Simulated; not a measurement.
Consider InAs (F-43m), space group F-43m.

```yaml
crystal:
  lattice:
    - [0.00000, 3.04328, 3.04328]
    - [3.04328, 0.00000, 3.04328]
    - [3.04328, 3.04328, 0.00000]
  atoms:
    - { symbol: In, position: [0.00000, 0.00000, 0.00000] }
    - { symbol: As, position: [0.25000, 0.25000, 0.25000] }
```

Method: DFT PBEsol, scalar-relativistic, plane waves, PAW. Run with cutoff 420 eV, 14×14×14 k-mesh, Methfessel-Paxton occupations, smearing width 0.2 eV, PAW set soft 2. Where the functional closes the gap at Γ, the partly filled states at that one point of a Γ-centred mesh soften the zone-centre modes by up to a few per cent. With no gap, or one that is small against the smearing, the frequencies hang on the k mesh and the smearing, most of all near Kohn anomalies. A semilocal functional can close a gap that the real compound would have, so the metallic treatment may be an artefact of the level.

Patterns of degenerate modes are one choice out of their space.

The database entry behind the starting cell differs from later determinations by our own check (about 0.4 % short), so it need not match the best structure at ambient conditions.

Q: What does the calculation give for the vibrational modes at Γ?

2 atoms give 6 modes, of which three are translations at zero and 3 are optical. In the optical mode the centre of mass rests, so As takes the share M(In)/(M(As) + M(In)) = 61 % of the kinetic energy. The highest mode in this list at Γ, 208.3 cm⁻¹, has its largest share on As (61 % of the kinetic energy).

The modes at Γ (shares of kinetic energy by element, %):

```tsv
mode	frequency (cm⁻¹)	symmetry	In %	As %
1	0.0	acoustic	61	39
2	0.0	acoustic	61	39
3	0.0	acoustic	61	39
4	208.3	T2	39	61
5	208.3	T2	39	61
6	208.3	T2	39	61
```

Displacements in mode 5 (208.3 cm⁻¹), the largest set to 1:
```
In1  0.00 -0.65  0.00
As2  0.00  1.00  0.01
```

The run (DFPT phonons, PBEsol, InAs, 2 atoms, k-mesh 14×14×14, cutoff 420 eV) took 17 s on 4 threads of AMD EPYC 7B13 (Zen 3), shared host.

[Logs are printed without paths, hosts, clocks, repeated set-up lines and the standing remarks that a program may print on its own settings, such as how far it seeks lower states.]

[Hosts, paths, dates, database ids (printed as entryN), source tags and the programs' standing remarks are cut or masked in the printed files.]
